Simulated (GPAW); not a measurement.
The O K edge of atom 5 in Ca3GeO (Pm-3m), with 6 Ca at 2.36 Å (octahedral, site symmetry m-3m), was computed in 2 ways: excited-electron core hole (neutral cell) and no core hole. Program and functional: GPAW, LDA, Gaussian full width 0.9 eV up to 4 eV, rising linearly to 3.5 eV at 25 eV; cells of 5 and 10 atoms (the run without a hole in the smaller).

Each run is counted from its own lowest empty level or Fermi level and scaled to a mean of 1 over its first 20 eV.

| E (eV) | run 1 | run 2 |
| --- | --- | --- |
| -2.0 | 0.00 | 0.00 |
| -1.0 | 0.00 | 0.00 |
| 0.0 | 0.01 | 0.70 |
| 1.0 | 0.69 | 1.90 |
| 2.0 | 1.49 | 1.22 |
| 3.0 | 1.10 | 1.10 |
| 4.0 | 0.82 | 2.90 |
| 5.0 | 2.50 | 1.78 |
| 6.0 | 2.53 | 0.65 |
| 7.0 | 1.29 | 1.18 |
| 8.0 | 1.63 | 0.44 |
| 9.0 | 0.74 | 0.29 |
| 10.0 | 0.39 | 0.46 |
| 11.0 | 0.45 | 0.59 |
| 12.0 | 0.54 | 0.71 |
| 13.0 | 0.69 | 0.90 |
| 14.0 | 0.85 | 1.01 |
| 15.0 | 0.94 | 0.92 |
| 16.0 | 0.84 | 0.78 |
| 17.0 | 0.69 | 0.71 |
| 18.0 | 0.66 | 0.72 |
| 19.0 | 0.69 | 0.81 |
| 20.0 | 0.72 | 0.98 |
| 21.0 | 0.82 | 1.08 |
| 22.0 | 0.90 | 1.07 |
| 23.0 | 0.91 | 1.04 |
| 24.0 | 0.92 | 0.98 |
| 25.0 | 0.93 | 0.90 |
| 26.0 | 0.90 | 0.86 |

Q: Which run is which?

Run 1: no core hole (area from −2 to 6 eV 8.0, main maxima 1.8 eV (1.56), 5.5 eV (3.00), 8.0 eV (1.63) and 14.9 eV (0.94)). Run 2: excited-electron core hole (neutral cell) (area from −2 to 6 eV 9.8, main maxima 0.8 eV (1.96), 3.9 eV (2.90), 6.9 eV (1.19) and 21.2 eV (1.09)). With each curve scaled to its own mean, the area from −2 to 6 eV with the hole is 9.8 against 8.0, and the centre of weight from −1 to 20 eV moves by -0.4 eV: the hole pulls the absorber's empty states down.

Measured cost of the runs behind these results (GPAW, LDA, Ca3GeO, cutoff 500 eV), all on 4 MPI ranks of Intel Xeon Platinum 8488C (Sapphire Rapids), shared host:

| run | atoms | k-mesh | spectrum's k-mesh | empty bands | core hole | wall time |
| --- | --- | --- | --- | --- | --- | --- |
| SCF | 5 | 5×5×5 | – | – | – | 5.7 s |
| core-level spectrum | 5 | 7×7×7 | 7×7×7 | 66 | – | 14 s |
| core-level spectrum | 10 | 5×5×5 | 7×7×7 | 128 | XCH | 80 s |

[Hosts, paths, dates, database ids (printed as entryN), source tags and the programs' standing remarks are cut or masked in the printed files.]

[Lists of maxima count a maximum above −3 eV only where it reaches 4 % of the highest in the window and stands out from its surroundings by 2 % of it (1.5 % where it reaches 55 %); shoulders and weaker maxima are passed over, and of the rest the first, up to two pre-edge ones and the few strongest are named.]
